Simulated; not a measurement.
# InAs (F-43m) under biaxial strain in the (111) plane, part 2 of 2

Wanted: the shifts of the zone-centre modes of InAs (F-43m) with strain.

DFT PBEsol, scalar-relativistic, plane waves, PAW; PAW set soft_1.

So far, highest optical mode at the zone centre (no LO-TO term) (cm⁻¹): step 4 (zone-centre response at rest) 209.

The database entry behind the starting cell differs from later determinations by our own check (about 0.4 % short), so it need not match the best structure at ambient conditions.

## (5) A member of the series: biaxial strain of +4 % in the (111) plane

The cell takes a biaxial strain of +4 % in the (111) plane. The strained lengths are held, while the rest of the cell and the atoms relax.

input.yaml

```yaml
crystal:
  lattice:
    - [-0.1171135352, 3.0482988508, 3.0482988508]
    - [3.0482988508, -0.1171135352, 3.0482988508]
    - [3.0482988508, 3.0482988508, -0.1171135352]
  atoms:
    - { symbol: As, position: [0.7474410537, 0.7474410537, 0.7474410537] }
    - { symbol: In, position: [0.0025589463, 0.0025589463, 0.0025589463] }
  conventional_axes: [[-1, 1, 0], [0, -1, 1], [1, 1, 1]]
kpoints:
  mp_grid: { grid: [12, 12, 12], shift: [0.5, 0.5, 0.5] }
hamiltonian:
  xc: pbesol
  pseudopotentials: { kind: paw, paw: { folder: soft_1 }, xc_functional: pbe }
scf:
  occupations: { method: gaussian, width: 0.015 }
output:
  forces: true
  stress: true
  eigenvalues: true
relax:
  adjacent_minimum: "off"
  f_tol: 0.001
  max_steps: 60
  cell: { stress_tol: 0.01, fix: [a, b, angles] }
```

Started as:

```
$ dft run input.yaml --threads 4 --pin off --max-ram 10240MiB --backend cpu --events-out ev --progress --plain --runs-dir out
```

Numbers of over 12 decimals in the logs are rounded to 6 here.

The log of the run:

```text
[...]
Crystal: 2 atoms, lattice volume = 59.913 Å³
Basis set: ecut = 420 eV, 1181 PW (Γ), exchange–correlation on 60×60×60 points (8 copies of the dense FFT grid, shifted against one another)
Bands: 18, of which v1, the nominal top of the filled ones, is band 14 counted from 1 (13 counted from 0)
Symmetry: 6 space group operations
[...]
k-points: 182 of 1728 (time reversal used)
[...]
k-point 181: bands = [... 10 lower, -3.3808, 1.2952, 4.9832, 5.4204, 7.3843, 10.7233, 11.0813, 13.2736]
--- Relaxed structure (4 steps of the walk, 4 accepted, 1 SCFs on fresh bases) ---
[...]
cell:  # Å, volume = 59.5786 Å³
    - [-0.128252, 3.037161, 3.037161]
    - [3.037161, -0.128252, 3.037161]
    - [3.037161, 3.037161, -0.128252]
  atoms:
    - { symbol: As, position: [0.746671, 0.746671, 0.746671] }
    - { symbol: In, position: [0.00332878, 0.00332878, 0.00332878] }
[key lines of the parts left out:]
SCF converged after 5 iterations
Free energy (F): -10338.837219 eV
Fermi energy:    6.754166 eV
P = ⅓ Tr σ = -2.6688 GPa (-26.688 kbar)
```

Run time: 47 s. Hardware: 4 threads of Arm Neoverse N1, shared host; peak memory 0.54 GiB.

Step by step:

```tsv
step	energy less that of the first step (eV)	largest force component (eV/Å)	pressure (GPa)	volume (Å³)
1	0.0000	0.0325	-2.87	59.91
2	-0.0005	0.0297	-2.60	59.45
3	-0.0008	0.0022	-2.68	59.59
4	-0.0008	0.0000	-2.67	59.58
5*	-0.0007	0.0000	-2.67	59.58
```

Relaxation steps marked * repeat the geometry before them on a plane-wave basis chosen anew for their cell, so energy and pressure can jump there.

Forces are held to the 6 operations that the run works with; a distortion that breaks them can't arise in this run.

```tsv
conventional cell, symmetrised	before	after	change
a (Å)	4.477	4.477	+0.0 %
b (Å)	4.477	4.477	+0.0 %
c (Å)	10.357	10.299	-0.6 %
volume (Å³/atom)	29.96	29.79	-0.6 %
```

The relaxed structure:

```xyz
2
Lattice="-0.1283 3.0372 3.0372 3.0372 -0.1283 3.0372 3.0372 3.0372 -0.1283" Properties=species:S:1:pos:R:3 pbc="T T T"
As    4.4398    4.4398    4.4398
In    0.0198    0.0198    0.0198
```

This step gave:

- pressure: -2.669 GPa
- gap on the k-mesh: 0.2362 eV
- volume per atom: 29.79 Å³

The largest force component left is 0.028 meV/Å.

## (6) Zone-centre modes of the member: biaxial strain of +4 % in the (111) plane

The zone-centre modes follow for biaxial strain of +4 % in the (111) plane.

input.yaml, the sections that differ from step 5:

```yaml
crystal:
  lattice:
    - [-0.1282516448, 3.0371607412, 3.0371607412]
    - [3.0371607412, -0.1282516448, 3.0371607412]
    - [3.0371607412, 3.0371607412, -0.1282516448]
  atoms:
    - { symbol: As, position: [0.746671218, 0.746671218, 0.746671218] }
    - { symbol: In, position: [0.003328782, 0.003328782, 0.003328782] }
output:
  eigenvalues: true
phonons:
  method: dfpt
# kpoints, hamiltonian, scf: as in step 5
# relax: removed
```

The log of the run:

```text
[...]
Crystal: 2 atoms, lattice volume = 59.579 Å³
Basis set: ecut = 420 eV, 1175 PW (Γ), exchange–correlation on 60×60×60 points (8 copies of the dense FFT grid, shifted against one another)
Bands: 18, of which v1, the nominal top of the filled ones, is band 14 counted from 1 (13 counted from 0)
Symmetry: 6 space group operations
k-points: 468 of 1728 (irreducible under 2 space group operations, time reversal used)
[...]
SCF iter   1: F=—  HF=-10338.922975 eV  |F-HF|=—  |Δ(HF+E_count)|=         —  Δρ=2.65e-2  dr2=3.38e-1  ethr=3.10e-3  ⟨swp⟩=6.0  Hψ=41994  notcnv=0
[...]
SCF iter  10: F=-10338.837219 eV  HF=-10338.837219 eV  |F-HF|=1.09e-11  |Δ(HF+E_count)|=  5.46e-12  Δρ=8.78e-8  dr2=5.10e-12  ethr=1.00e-12  ⟨swp⟩=6.0  Hψ=37961  notcnv=0
SCF 1 converged in 10 iterations: F = -10338.837219 eV  dr2 = 5.10e-12
[...]
DFPT response loops at Γ: preconditioner auto → Resta (q_TF=auto, 2.406 Å⁻¹)  ε∞=15.9 (no band partly filled); β = 1.00, the filter's whole step (`scf.mixing.beta` (0.50) is not read by the response loops at its default; to damp them type it under 1.00, their step now; it binds the ground state too); Broyden in place of MSR1
SCF converged after 10 iterations
Free energy (F): -10338.837219 eV
[...]
Internal energy: -10338.837219 eV  (E = F + TS)
E sigma→0 (E₀):  -10338.837219 eV
Fermi energy:    6.754165 eV
[...]
--- Band table (eV; the first three rows and the last of 468) ---
  k-point 0: bands = [... 10 lower, -4.8224, 5.6546, 6.4593, 6.4593, 6.9526, 10.2775, 10.2775, 10.8371]
  k-point 1: bands = [... 10 lower, -4.7382, 4.8470, 6.4295, 6.4538, 7.3151, 10.3390, 10.3601, 11.0212]
  k-point 2: bands = [... 10 lower, -4.5423, 3.7592, 6.2748, 6.2754, 7.6545, 10.5125, 10.6390, 11.4644]
  k-point 467: bands = [... 10 lower, -3.6287, 1.1241, 5.6510, 5.7236, 7.6224, 11.2612, 11.2616, 13.2656]
[...]
ASR residual: 6.663e-5 → 0.000e0 eV/Å²; symmetrization residual: 1.561e-5 eV/Å²
  ASR residual per site (eV/Å²): 2.06e-5 6.66e-5
  Γ frequencies (cm⁻¹): 0.00 0.00 0.00 188.43 188.43 202.72
[...]
```

Elapsed: 75 s, on 4 threads; peak memory 1.6 GiB.

This step gave:

| Quantity | Value |
| --- | --- |
| sum-rule residual before enforcement | 6.66e-5 eV/Å² |
| highest optical mode at the zone centre (no LO-TO term) | 202.7 cm⁻¹ |
| lowest optical zone-centre mode | 188.4 cm⁻¹ |

Patterns of degenerate modes are one choice out of their space. Modes at Γ, with each element's share of the kinetic energy:

```tsv
mode	frequency (cm⁻¹)	As %	In %
1	0.0	39	61
2	0.0	39	61
3	0.0	39	61
4	188.4	61	39
5	188.4	61	39
6	202.7	61	39
```

Displacements in mode 5 (188.4 cm⁻¹), the largest set to 1:
```
As1 -0.41  1.00 -0.59
In2  0.27 -0.65  0.38
```

Displacements in mode 6 (202.7 cm⁻¹), the largest set to 1:
```
As1  1.00  1.00  1.00
In2 -0.65 -0.65 -0.65
```

Without the LO-TO term the lowest optical mode is real, 188 cm⁻¹, and the highest lies at 202.7 cm⁻¹.

Between step 4 and this run (strain 4 %) the value for the highest optical mode at the zone centre (no LO-TO term) moves from 209 cm⁻¹ to 203 cm⁻¹ (-3 %).

## (7) A member of the series: biaxial strain of -4 % in the (111) plane

The cell takes a biaxial strain of -4 % in the (111) plane. The strained lengths are held, while the rest of the cell and the atoms relax.

input.yaml, the sections that differ from step 6:

```yaml
crystal:
  lattice:
    - [0.1199369591, 3.0418560844, 3.0418560844]
    - [3.0418560844, 0.1199369591, 3.0418560844]
    - [3.0418560844, 3.0418560844, 0.1199369591]
  atoms:
    - { symbol: As, position: [0.7528511779, 0.7528511779, 0.7528511779] }
    - { symbol: In, position: [-0.0028511779, -0.0028511779, -0.0028511779] }
  conventional_axes: [[-1, 1, 0], [0, -1, 1], [1, 1, 1]]
output:
  forces: true
  stress: true
  eigenvalues: true
relax:
  adjacent_minimum: "off"
  f_tol: 0.001
  max_steps: 60
  cell: { stress_tol: 0.01, fix: [a, b, angles] }
# kpoints, hamiltonian, scf: as in step 6
# phonons: removed
```

The log of the run:

```text
[...]
Crystal: 2 atoms, lattice volume = 52.964 Å³
Basis set: ecut = 420 eV, 1007 PW (Γ), exchange–correlation on 60×60×60 points (8 copies of the dense FFT grid, shifted against one another)
Bands: 18, of which v1, the nominal top of the filled ones, is band 14 counted from 1 (13 counted from 0)
Symmetry: 6 space group operations
[...]
k-points: 182 of 1728 (time reversal used)
[...]
k-point 181: bands = [... 10 lower, -2.6604, 1.8965, 6.7011, 7.1796, 10.1051, 12.7539, 13.2263, 15.0265]
--- Relaxed structure (3 steps of the walk, 3 accepted, 1 SCFs on fresh bases) ---
[...]
cell:  # Å, volume = 53.3176 Å³
    - [0.133729, 3.055648, 3.055648]
    - [3.055648, 0.133729, 3.055648]
    - [3.055648, 3.055648, 0.133729]
  atoms:
    - { symbol: As, position: [0.753878, 0.753878, 0.753878] }
    - { symbol: In, position: [-0.00387832, -0.00387832, -0.00387832] }
[key lines of the parts left out:]
SCF converged after 6 iterations
Free energy (F): -10338.826971 eV
Fermi energy:    8.269200 eV
P = ⅓ Tr σ = 3.4666 GPa (34.666 kbar)
```

Elapsed: 34 s, on 4 threads; peak memory 0.52 GiB.

Step by step:

```tsv
step	energy less that of the first step (eV)	largest force component (eV/Å)	pressure (GPa)	volume (Å³)
1	0.0000	0.0743	4.04	52.96
2	-0.0017	0.0252	3.32	53.40
3	-0.0019	0.0006	3.47	53.32
4*	-0.0020	0.0006	3.47	53.32
```

Relaxation steps marked * repeat the geometry before them on a plane-wave basis chosen anew for their cell, so energy and pressure can jump there.

Forces are held to the 6 operations that the run works with; a distortion that breaks them can't arise in this run.

```tsv
conventional cell, symmetrised	before	after	change
a (Å)	4.132	4.132	-0.0 %
b (Å)	4.132	4.132	-0.0 %
c (Å)	10.745	10.817	+0.7 %
volume (Å³/atom)	26.48	26.66	+0.7 %
```

The atoms that moved most (Å, as changes of fractional coordinates times the final cell):

```tsv
atom	dx	dy	dz	length
As1	0.006	0.006	0.006	0.011
In2	-0.006	-0.006	-0.006	0.011
```

The relaxed structure:

```xyz
2
Lattice="0.1337 3.0556 3.0556 3.0556 0.1337 3.0556 3.0556 3.0556 0.1337" Properties=species:S:1:pos:R:3 pbc="T T T"
As    4.7080    4.7080    4.7080
In   -0.0242   -0.0242   -0.0242
```

This step gave:

```
pressure          : 3.467 GPa
gap on the k-mesh : 0.1613 eV
volume per atom   : 26.66 Å³
```

The largest force component left is 0.57 meV/Å.

## (8) Zone-centre modes of the member: biaxial strain of -4 % in the (111) plane

The zone-centre modes follow for biaxial strain of -4 % in the (111) plane.

input.yaml, the sections that differ from step 7:

```yaml
crystal:
  lattice:
    - [0.1337290947, 3.05564822, 3.05564822]
    - [3.05564822, 0.1337290947, 3.05564822]
    - [3.05564822, 3.05564822, 0.1337290947]
  atoms:
    - { symbol: As, position: [0.7538783154, 0.7538783154, 0.7538783154] }
    - { symbol: In, position: [-0.0038783154, -0.0038783154, -0.0038783154] }
output:
  eigenvalues: true
phonons:
  method: dfpt
# kpoints, hamiltonian, scf: as in step 7
# relax: removed
```

The log of the run:

```text
[...]
Crystal: 2 atoms, lattice volume = 53.318 Å³
Basis set: ecut = 420 eV, 1015 PW (Γ), exchange–correlation on 60×60×60 points (8 copies of the dense FFT grid, shifted against one another)
Bands: 18, of which v1, the nominal top of the filled ones, is band 14 counted from 1 (13 counted from 0)
Symmetry: 6 space group operations
k-points: 468 of 1728 (irreducible under 2 space group operations, time reversal used)
[...]
k-point 1: bands = [... 10 lower, -3.9778, 6.3709, 7.5936, 8.1240, 9.0942, 11.8346, 12.2713, 12.2954]
  k-point 2: bands = [... 10 lower, -3.7232, 5.2959, 7.1137, 7.8895, 9.4047, 12.3425, 12.5123, 12.6204]
  k-point 467: bands = [... 10 lower, -2.4202, 2.1184, 6.5759, 7.0515, 8.9292, 12.4770, 12.6889, 14.7283]
[...]
ASR residual: 3.710e-5 → 0.000e0 eV/Å²; symmetrization residual: 2.081e-5 eV/Å²
  ASR residual per site (eV/Å²): 3.71e-5 1.58e-5
  Γ frequencies (cm⁻¹): 0.00 0.00 0.00 221.65 224.76 224.76
[...]
[key lines of the parts left out:]
SCF converged after 10 iterations
Free energy (F): -10338.826971 eV
Fermi energy:    8.269198 eV
```

Wall time 68 s (4 threads); peak memory 1.5 GiB.

Numbers from this step:

```
sum-rule residual before enforcement                    : 3.71e-5 eV/Å²
highest optical mode at the zone centre (no LO-TO term) : 224.8 cm⁻¹
lowest optical zone-centre mode                         : 221.7 cm⁻¹
```

Patterns of degenerate modes are one choice out of their space. The modes at Γ (shares of kinetic energy by element, %):

```tsv
mode	frequency (cm⁻¹)	As %	In %
1	0.0	39	61
2	0.0	39	61
3	0.0	39	61
4	221.7	61	39
5	224.8	61	39
6	224.8	61	39
```

Without the LO-TO term the lowest optical mode is real, 222 cm⁻¹, and the highest lies at 224.8 cm⁻¹.

For the highest optical mode at the zone centre (no LO-TO term), step 4 gave 209 cm⁻¹; this run, with strain -4 %, gives 225 cm⁻¹ (+7 %).

## (9) All members side by side

The members are set side by side, also those not shown above.

Stress is positive in compression; energies are extrapolated to zero smearing, and E0 is that at rest; the edges not held and the atoms are relaxed in each cell; all runs use 12×12×12 k points and Gaussian smearing of 0.015 eV. State of the crystal along the series:

```tsv
strain (%)	in-plane stress (GPa)	free strain along [111] (%)	E - E0 (meV/atom)
-4	5.199	2.591	34.99
-3	3.802	1.911	19.39
-2	2.469	1.248	8.497
-1	1.205	0.6023	2.104
0	0.006575	0	0
1	-1.109	-0.6184	1.962
2	-2.151	-1.205	7.756
3	-3.116	-1.772	17.14
4	-4.003	-2.321	29.86
```

Optical modes are counted from below at rest and tracked from member to member by their patterns, and modes that stay within 0.3 cm⁻¹ of each other stand once; labels, where given, are those at rest; the edges not held and the atoms are relaxed in each cell; all runs use 12×12×12 k points and Gaussian smearing of 0.015 eV. Optical modes along the series:

```tsv
strain (%)	optical mode 1, doublet (cm⁻¹)	optical mode 2, singlet (cm⁻¹)
-4	224.8	221.7
-3	221.6	218.1
-2	218	214.9
-1	214	212.1
0	209.5	209.5
1	204.7	207.5
2	199.5	205.7
3	194.1	204.1
4	188.4	202.7
```

Value and slope at zero strain of a cubic (a lower polynomial where under five rows exist) through the rows within 2 % of rest. Slopes at rest:

```tsv
mode	frequency (cm⁻¹)	shift per percent of strain (cm⁻¹)	shift per GPa of compressive stress (cm⁻¹)
optical mode 1, doublet	209.5	-4.66	4.03
optical mode 2, singlet	209.5	-2.29	1.98
```

## (10) Summary of results

```json
{"members": "9", "highest optical mode at the zone centre (no LO-TO term), at rest": "209.5 cm⁻¹", "biaxial modulus in the (111) plane": "116 GPa", "optical mode 1, doublet, shift per percent": "-4.66 cm⁻¹", "optical mode 2, singlet, shift per percent": "-2.29 cm⁻¹"}
```

In words: The stress changes by 1.16 GPa for each percent, a biaxial modulus of 116 GPa in the (111) plane. For each percent the free edge responds with -0.61 %. The strain lowers the symmetry: the level at 209.5 cm⁻¹ splits, into 224.8 and 221.7 cm⁻¹ at -4 %. The fastest shift in the table of slopes is -4.7 cm⁻¹ for each percent (optical mode 1, doublet), or 4.0 cm⁻¹ for each GPa of compressive stress. For small strain, the measured shift of a line that Raman or infrared light can see, divided by its slope, estimates the stress, if the state of stress is of this kind. These are harmonic frequencies at zero temperature: anharmonic shifts, linewidths and thermal expansion are left out. The PAW files were made for PBE; the program adapts parts of them to the functional of the run, but their partial waves stay those of PBE, an approximation that was not tested in this session. Only the zone centre was solved, so an instability at another wavevector cannot show here. The k mesh is shifted off Γ, so the gap on the mesh misses a band edge that lies there. The shift also lowers the symmetry that the program can use, which splits degenerate modes slightly; labels are left out.

[Logs are printed without paths, hosts, clocks, repeated set-up lines and the standing remarks that a program may print on its own settings, such as how far it seeks lower states.]

[Hosts, paths, dates, database ids (printed as entryN), source tags and the programs' standing remarks are cut or masked in the printed files.]
